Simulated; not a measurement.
# V_Cl (+1) in a 54-atom cell of SrCl2 (Fm-3m)

Aim: the structure, spin and electronic states of V_Cl in SrCl2 (Fm-3m) with charge +1. The model is a cell of 54 host atoms with 1 Cl taken out.

Calculated with an electronic-structure code; plane-wave PAW DFT, PBEsol; relaxation and single points of a defect supercell at fixed charge in a uniform background.

## 1. Set-up

The cell holds 53 atoms: 18 Sr and 35 Cl. Its edges and angles: a = 9.769 Å, b = 14.653 Å, c = 14.653 Å, α = 60.0°, β = 60.0°, γ = 60.0°. It derives from SrCl2 (space group Fm-3m). Nearest the centre at fractional (0.625, 0.417, 0.417): Sr42 at 2.99 Å, Sr13 at 2.99 Å, Sr48 at 2.99 Å, Sr40 at 2.99 Å, Cl38 at 3.45 Å, Cl5 at 3.45 Å, Cl11 at 3.45 Å, Cl32 at 3.45 Å. The cell carries charge +1.

Known beforehand: the electronic dielectric constant, 3.02, and the static one, 7.80, from a response run on this crystal (DFPT, PBEsol) at that run's own cell.

The cell's shortest repeat is 9.8 Å.

## 2. Relaxing the atoms, PBEsol

Each atom starts 0.05 Å or so off its site in a random direction: a symmetric start keeps its symmetry, and would miss off-centre moves and Jahn–Teller distortions. Forces are taken at one point at (¼, ¼, ¼). The cell holds 1 electron fewer than the neutral one, with a uniform background that keeps it neutral on the whole.

The input, qp1.relax/input.yaml:

```yaml
crystal:
  lattice:
    - [0.0, 6.90765922, 6.90765922]
    - [10.36148883, 0.0, 10.36148883]
    - [10.36148883, 10.36148883, 0.0]
  atoms:
    - { symbol: Sr, position: [0.0, 0.0, 0.0] }
    - { symbol: Cl, position: [0.375, 0.25, 0.25] }
    - { symbol: Cl, position: [0.125, 0.08333333, 0.08333333] }
    - { symbol: Sr, position: [0.0, 0.0, 0.33333333] }
    - { symbol: Cl, position: [0.375, 0.25, 0.58333333] }
    - { symbol: Cl, position: [0.125, 0.08333333, 0.41666667] }
    - { symbol: Sr, position: [0.0, 0.0, 0.66666667] }
    - { symbol: Cl, position: [0.375, 0.25, 0.91666667] }
    - { symbol: Cl, position: [0.125, 0.08333333, 0.75] }
    - { symbol: Sr, position: [0.0, 0.33333333, 0.0] }
    - { symbol: Cl, position: [0.375, 0.58333333, 0.25] }
    - { symbol: Cl, position: [0.125, 0.41666667, 0.08333333] }
    - { symbol: Sr, position: [0.0, 0.33333333, 0.33333333] }
    - { symbol: Cl, position: [0.375, 0.58333333, 0.58333333] }
    - { symbol: Cl, position: [0.125, 0.41666667, 0.41666667] }
    - { symbol: Sr, position: [0.0, 0.33333333, 0.66666667] }
    - { symbol: Cl, position: [0.375, 0.58333333, 0.91666667] }
    - { symbol: Cl, position: [0.125, 0.41666667, 0.75] }
    - { symbol: Sr, position: [0.0, 0.66666667, 0.0] }
    - { symbol: Cl, position: [0.375, 0.91666667, 0.25] }
    - { symbol: Cl, position: [0.125, 0.75, 0.08333333] }
    - { symbol: Sr, position: [0.0, 0.66666667, 0.33333333] }
    - { symbol: Cl, position: [0.375, 0.91666667, 0.58333333] }
    - { symbol: Cl, position: [0.125, 0.75, 0.41666667] }
    - { symbol: Sr, position: [0.0, 0.66666667, 0.66666667] }
    - { symbol: Cl, position: [0.375, 0.91666667, 0.91666667] }
    - { symbol: Cl, position: [0.125, 0.75, 0.75] }
    - { symbol: Sr, position: [0.5, 0.0, 0.0] }
    - { symbol: Cl, position: [0.875, 0.25, 0.25] }
    - { symbol: Cl, position: [0.625, 0.08333333, 0.08333333] }
    - { symbol: Sr, position: [0.5, 0.0, 0.33333333] }
    - { symbol: Cl, position: [0.875, 0.25, 0.58333333] }
    - { symbol: Cl, position: [0.625, 0.08333333, 0.41666667] }
    - { symbol: Sr, position: [0.5, 0.0, 0.66666667] }
    - { symbol: Cl, position: [0.875, 0.25, 0.91666667] }
    - { symbol: Cl, position: [0.625, 0.08333333, 0.75] }
    - { symbol: Sr, position: [0.5, 0.33333333, 0.0] }
    - { symbol: Cl, position: [0.875, 0.58333333, 0.25] }
    - { symbol: Cl, position: [0.625, 0.41666667, 0.08333333] }
    - { symbol: Sr, position: [0.5, 0.33333333, 0.33333333] }
    - { symbol: Cl, position: [0.875, 0.58333333, 0.58333333] }
    - { symbol: Sr, position: [0.5, 0.33333333, 0.66666667] }
    - { symbol: Cl, position: [0.875, 0.58333333, 0.91666667] }
    - { symbol: Cl, position: [0.625, 0.41666667, 0.75] }
    - { symbol: Sr, position: [0.5, 0.66666667, 0.0] }
    - { symbol: Cl, position: [0.875, 0.91666667, 0.25] }
    - { symbol: Cl, position: [0.625, 0.75, 0.08333333] }
    - { symbol: Sr, position: [0.5, 0.66666667, 0.33333333] }
    - { symbol: Cl, position: [0.875, 0.91666667, 0.58333333] }
    - { symbol: Cl, position: [0.625, 0.75, 0.41666667] }
    - { symbol: Sr, position: [0.5, 0.66666667, 0.66666667] }
    - { symbol: Cl, position: [0.875, 0.91666667, 0.91666667] }
    - { symbol: Cl, position: [0.625, 0.75, 0.75] }
  host:
    repeats: [2, 3, 3]
    atoms:
      - { symbol: Sr, position: [0.0, 0.0, 0.0] }
      - { symbol: Cl, position: [0.75, 0.75, 0.75] }
      - { symbol: Cl, position: [0.25, 0.25, 0.25] }
total_charge: 1
basis:
  ecutwfc: 420
  xc_grid: 2
hamiltonian:
  xc: pbesol
kpoints:
  mp_grid: { grid: [1, 1, 1], shift: [0.25, 0.25, 0.25] }
scf:
  occupations: { method: fixed }
  max_iter: 80
output:
  forces: true
  charged_corrections:
    epsilon: 3.02
    static_epsilon: 7.8
    defect_position: [0.625, 0.416667, 0.416667]
relax:
  f_tol: 0.02
  max_steps: 80
  random_displacement: { amplitude: 0.05, seed: 421 }
checkpoint:
  write: "../qp1.relax.run"
  compress: false
  write_wavefunctions: true
  write_every: 100000
```

Launch:

```
dft run input.yaml --threads 4 --pin off --max-ram 7536MiB --backend cpu --events-out ev --progress --plain --runs-dir out
```

Numbers of over 12 decimals in the logs are rounded to 6 here.

Output:

```text
[... repeated set-up lines and file paths are left out, and long positions are rounded to six places ...]
Engine: dft, aarch64-unknown-linux-gnu
Pseudopotentials: kind: paw
Pseudopotential: Sr, paw, valence charge 10, recommended cutoff 420 eV (normal), Sr.paw
Pseudopotential: Cl, paw, valence charge 7, recommended cutoff 420 eV (normal), Cl.paw
Functional definition: PBEsol
  exchange = pbesol_x
  correlation = pbesol_c
Crystal: 53 atoms, lattice volume = 1483.219 Å³
Basis set: ecut = 420 eV, 29085 PW (Γ), exchange–correlation on 144×200×200 points (8 copies of the dense FFT grid, shifted against one another)
Bands: 265, of which v1, the nominal top of the filled ones, is band 212 counted from 1 (211 counted from 0)
Symmetry: 1 space group operations
k-points: 1
Non-local potential: Sr, projectors of the file, l = 0: 3, l = 1: 2, l = 2: 2
Non-local potential: Cl, projectors of the file, l = 0: 2, l = 1: 2, l = 2: 2
PAW form: soft (Blöchl's): semilocal exchange-correlation on the pseudo side does not see the compensation charge
PAW frozen core: Sr, regenerated for the run's functional, and the local potential with it (the file was generated under x = pbe(κ = 0.804, μ = 0.219515), c = pbe(β = 0.066725))
PAW frozen core: Cl, regenerated for the run's functional, and the local potential with it (the file was generated under x = pbe(κ = 0.804, μ = 0.219515), c = pbe(β = 0.066725))
PAW one-centre angular grid: Sr, 110 points (default); XC on 64 Gauss nodes
PAW one-centre angular grid: Cl, 110 points (default); XC on 64 Gauss nodes
Initial density: superposition of atomic densities (neutral atoms scaled as one to the charged cell's electrons: chi_scale 0, normalization atom), corrected by the library's trained network
Initial wavefunctions: pseudopotential atomic-orbital guess
Functional: x = pbesol(κ = 0.804, μ = 0.123457), c = pbesol(β = 0.046)
SCF iter   1: F=—  HF=-100126.076728 eV  |F-HF|=—  |Δ(HF+E_count)|=         —  Δρ=3.39e-3  dr2=4.36e-1  ethr=1.77e-3  ⟨swp⟩=8.0  Hψ=1139  notcnv=0  defer=50
preconditioner: auto → Resta (q_TF=auto, 2.214 Å⁻¹)  ε∞=2.8  [insulator: Δε(μ)=3.683 eV  Ē_g=14.142 eV  n_scr=280 (ndim 8)  ℏωp=19.0 eV  f_vac=0.085  ε∞_Penn≈2.8]
SCF iter   2: F=—  HF=-100125.980488 eV  |F-HF|=—  |Δ(HF+E_count)|=   9.62e-2  Δρ=1.45e-3  dr2=1.06e-1  ethr=1.03e-4  ⟨swp⟩=5.0  Hψ=394  notcnv=0  defer=51
SCF iter   3: F=—  HF=-100125.971963 eV  |F-HF|=—  |Δ(HF+E_count)|=   8.52e-3  Δρ=5.36e-4  dr2=1.49e-2  ethr=2.50e-5  ⟨swp⟩=5.0  Hψ=416  notcnv=0  defer=51
SCF iter   4: F=—  HF=-100125.980625 eV  |F-HF|=—  |Δ(HF+E_count)|=   8.66e-3  Δρ=1.44e-4  dr2=7.53e-4  ethr=3.50e-6  ⟨swp⟩=4.0  Hψ=435  notcnv=0  defer=51
SCF iter   5: F=—  HF=-100125.982408 eV  |F-HF|=—  |Δ(HF+E_count)|=   1.78e-3  Δρ=4.82e-5  dr2=5.99e-5  ethr=1.78e-7  ⟨swp⟩=4.0  Hψ=464  notcnv=0  defer=51
SCF iter   6: F=—  HF=-100125.982628 eV  |F-HF|=—  |Δ(HF+E_count)|=   2.20e-4  Δρ=1.41e-5  dr2=5.83e-6  ethr=2.36e-9  ⟨swp⟩=5.0  Hψ=1088  notcnv=0
SCF iter   7: F=-100125.982639 eV  HF=-100125.982638 eV  |F-HF|=1.19e-6  |Δ(HF+E_count)|=   1.06e-5  Δρ=4.38e-6  dr2=3.56e-7  ethr=1.37e-9  ⟨swp⟩=2.0  Hψ=890  notcnv=0
SCF 1 converged in 7 iterations: F = -100125.982639 eV  dr2 = 3.56e-7
  greatest PAW one-centre occupation: 0.986 electrons in one spin orbital (limit 2), on the Sr atom at site 44 (counted from 0), in its partial waves of l = 0
relax step   1: F+E_penalty+E_count = -100125.98263940 eV  Δ(F+E_penalty+E_count) = +0.000e0 eV  max|allowed force component| = 8.068e-1 eV/Å  Δτ_max = 0.0000 Å  (7 SCF iters, dr2 threshold 1.00e-5 eV, accepted)
[... the SCF cycles and remarks between the steps are left out from here to the last step ...]
relax step   2: F+E_penalty+E_count = -100126.89543136 eV  Δ(F+E_penalty+E_count) = -9.128e-1 eV  max|allowed force component| = 3.232e-1 eV/Å  Δτ_max = 0.1949 Å  (7 SCF iters, dr2 threshold 4.07e-5 eV, accepted)
relax step   3: F+E_penalty+E_count = -100127.16932585 eV  Δ(F+E_penalty+E_count) = -2.739e-1 eV  max|allowed force component| = 6.191e-2 eV/Å  Δτ_max = 0.1809 Å  (6 SCF iters, dr2 threshold 6.53e-6 eV, accepted)
SCF iter   1: F=—  HF=-100127.180065 eV  |F-HF|=—  |Δ(HF+E_count)|=         —  Δρ=7.38e-4  dr2=1.21e-2  ethr=1.12e-5  ⟨swp⟩=8.0  Hψ=991  notcnv=0  defer=51
SCF iter   2: F=—  HF=-100127.176833 eV  |F-HF|=—  |Δ(HF+E_count)|=   3.23e-3  Δρ=3.26e-4  dr2=1.72e-3  ethr=2.85e-6  ⟨swp⟩=3.0  Hψ=464  notcnv=0  defer=51
SCF iter   3: F=—  HF=-100127.176501 eV  |F-HF|=—  |Δ(HF+E_count)|=   3.32e-4  Δρ=8.37e-5  dr2=8.76e-5  ethr=4.05e-7  ⟨swp⟩=2.0  Hψ=407  notcnv=0  defer=51
SCF iter   4: F=—  HF=-100127.176841 eV  |F-HF|=—  |Δ(HF+E_count)|=   3.40e-4  Δρ=1.17e-5  dr2=3.95e-6  ethr=2.07e-8  ⟨swp⟩=2.0  Hψ=427  notcnv=0  defer=51
SCF iter   5: F=—  HF=-100127.176846 eV  |F-HF|=—  |Δ(HF+E_count)|=   4.67e-6  Δρ=3.81e-6  dr2=5.47e-7  ethr=9.31e-10  ⟨swp⟩=3.0  Hψ=433  notcnv=0  defer=51
SCF iter   6: F=-100127.176847 eV  HF=-100127.176847 eV  |F-HF|=1.10e-7  |Δ(HF+E_count)|=   1.07e-6  Δρ=1.18e-6  dr2=5.16e-8  ethr=2.36e-11  ⟨swp⟩=5.0  Hψ=985  notcnv=0
SCF 4 converged in 6 iterations: F = -100127.176847 eV  dr2 = 5.16e-8
relax step   4: F+E_penalty+E_count = -100127.17684704 eV  Δ(F+E_penalty+E_count) = -7.521e-3 eV  max|allowed force component| = 8.174e-3 eV/Å  Δτ_max = 0.0212 Å  (6 SCF iters, accepted)
NSCF: frozen V_eff on 1 k-points
the band table was solved once a step of the walk had ended and its energy, with any forces and stress, was formed, with the checks that follow a solve (1384 applications of the Hamiltonian). They found nothing against the state; [...]
SCF converged after 6 iterations
Free energy (F): -100127.176847 eV
Harris-Foulkes:  -100127.176847 eV  (|F-HF|=1.10e-7)
Internal energy: -100127.176847 eV  (E = F + TS)
E sigma→0 (E₀):  -100127.176847 eV
Fermi energy:    3.052098 eV
--- Per-component energies (eV) ---
  E_band       = -2598.637943
  E_kinetic    = 10049.243217
  E_local      = -21182.431940  (includes V_loc(G=0)·N_el)
  E_nonlocal   = 4670.052843
  E_hartree    = 5845.415516
  E_xc         = -6809.013576
  E_vxc        = -7168.757221  (∫ρ·V_xc dr)
  E_paw        = -70065.628622  (= ΣΔE_a)
  E_vpaw       = -657.582740  (= ΣTr[D̂ρ^β])
  E_aug_tail   = 0.003265  (compensation charges beyond the density's cutoff)
  E_ewald      = -22639.980927
  E_core_change = 5.163377  (= ΣΔE_core)
  E_smearing   = -0.000000  (= −TS)
  E_closure    = 0.000000  (closes the sum)
  E_deformation_potential = 11.725402  (in the stress; not in F)
  Σ components = -100127.176847   (vs F -100127.176847, Δ=0.00e0)
--- Forces (eV/Å), atoms counted from 1 ---
  atom   1  Sr    -0.00413883     0.00228095     0.00135652
  atom   2  Cl    -0.00255244     0.00077436     0.00085914
  [... 2 atoms left out ...]
  atom   5  Cl     0.00054916    -0.00290992     0.00271634
  [... 5 atoms left out ...]
  atom  11  Cl     0.00144254     0.00391938    -0.00322268
  [... 1 atom left out ...]
  atom  13  Sr    -0.00757481     0.00183270    -0.00026202
  atom  14  Cl    -0.00661632     0.00034429     0.00145437
  [... 14 atoms left out ...]
  atom  29  Cl     0.00509413     0.00050285     0.00135466
  [... 2 atoms left out ...]
  atom  32  Cl     0.00011091    -0.00502556     0.00182322
  [... 5 atoms left out ...]
  atom  38  Cl    -0.00043252     0.00124754    -0.00292072
  [... 1 atom left out ...]
  atom  40  Sr    -0.00811587    -0.00070841    -0.00173815
  [... 1 atom left out ...]
  atom  42  Sr     0.00594272     0.00542595    -0.00343815
  [... 5 atoms left out ...]
  atom  48  Sr     0.00817295    -0.00270702     0.00773347
  [... 5 atoms left out ...]
  max |Σ_I F_I| component: 5.84e-5 eV/Å
--- Charged-cell corrections in eV (Makov–Payne, q = +1.000 e, ε = 7.800) ---
  F (periodic)     = -100127.176847  (uncorrected; the corrections below are reported, never added to it)
  E_corr1          = +0.226979  (monopole, q²α_M/2εL)
  F Makov-Payne    = -100126.949868  (F + E_corr1; no measured alignment; for a localised charge, not one spread in a band: unchecked)
  no potential alignment in this run, which stands beside a crystal: run the host's input off dft write-host-input, and read the two finished runs by dft place-levels (neither reads a slab, a wire or a sheet, whose cell leaves a vacuum)
--- Band table (eV) ---
  k-point 0: bands = ["-29.5442", "-29.5431", "-29.4795", "-29.4789", [... 257 left out ...] "10.5115", "10.5160", "10.5382", "10.5411"]
--- Relaxed structure (4 steps of the walk, 4 accepted, 0 SCFs on fresh bases) ---
  F+E_penalty+E_count = -100127.17684704 eV   max|allowed force component| = 8.174e-3 eV/Å
  atoms:
    - { symbol: Sr, position: [-0.000539, 0.000771, 0.000338] }
    - { symbol: Cl, position: [0.383812, 0.245032, 0.244633] }
    [... 2 atoms left out ...]
    - { symbol: Cl, position: [0.395095, 0.264063, 0.570404] }
    [... 5 atoms left out ...]
    - { symbol: Cl, position: [0.394951, 0.570886, 0.263493] }
    [... 1 atom left out ...]
    - { symbol: Sr, position: [0.024093, 0.327630, 0.327276] }
    - { symbol: Cl, position: [0.394671, 0.570012, 0.569635] }
    [... 14 atoms left out ...]
    - { symbol: Cl, position: [0.854801, 0.263566, 0.263246] }
    [... 2 atoms left out ...]
    - { symbol: Cl, position: [0.854087, 0.263476, 0.569865] }
    [... 5 atoms left out ...]
    - { symbol: Cl, position: [0.853823, 0.570100, 0.263298] }
    [... 1 atom left out ...]
    - { symbol: Sr, position: [0.493473, 0.328221, 0.327812] }
    [... 1 atom left out ...]
    - { symbol: Sr, position: [0.490343, 0.327639, 0.685110] }
    [... 5 atoms left out ...]
    - { symbol: Sr, position: [0.490161, 0.685461, 0.327257] }
    [... 5 atoms left out ...]
```

Wall time 79 s (4 threads of Arm Neoverse V1, shared host); peak memory 2.4 GiB.

The steps of the relaxation:

```
step  energy less that of the first step (eV)  largest force component (eV/Å)
   1                                   0.0000                          0.8068
   2                                  -0.9128                          0.3232
   3                                  -1.1867                          0.0619
   4                                  -1.1942                          0.0082
```

The atoms that moved most (Å, from the sites as typed, ahead of the random displacement, the mean shift of all atoms taken out):

```
atom      dx      dy      dz  length
Cl38  -0.001  -0.010  -0.289   0.289
Cl32  -0.002  -0.286  -0.011   0.286
Cl14  -0.282  -0.008  -0.008   0.282
 Cl5   0.010   0.003   0.279   0.279
Cl29   0.276  -0.004  -0.005   0.276
Cl11   0.009   0.276   0.003   0.276
Sr42   0.130   0.123  -0.132   0.222
Sr48   0.130  -0.133   0.121   0.222
```

The largest force component ends at 0.0082 eV/Å, within the tolerance of 0.02 eV/Å. The energy fell by 1.19 eV, counted from the randomly displaced start.

Neighbours of the ideal centre at the end:

```
atom  distance (Å)
 Cl5         3.169
Cl32         3.170
Sr40         3.170
Cl38         3.170
Cl14         3.174
Cl29         3.176
Cl11         3.176
Sr13         3.183
Sr42         3.212
Sr48         3.216
```

(Continued in part 2 of 2.)

[Logs are printed without paths, hosts, clocks, repeated set-up lines and the standing remarks that a program may print on its own settings, such as how far it seeks lower states.]

[Hosts, paths, dates, database ids (printed as entryN), source tags and the programs' standing remarks are cut or masked in the printed files.]

[A defect's name tells the site on which it was built; relaxed atoms can leave that site.]

[For some hosts the program warned that the k-mesh of the response run may be too coarse for force constants and the static dielectric constant; such warnings are not shown here.]
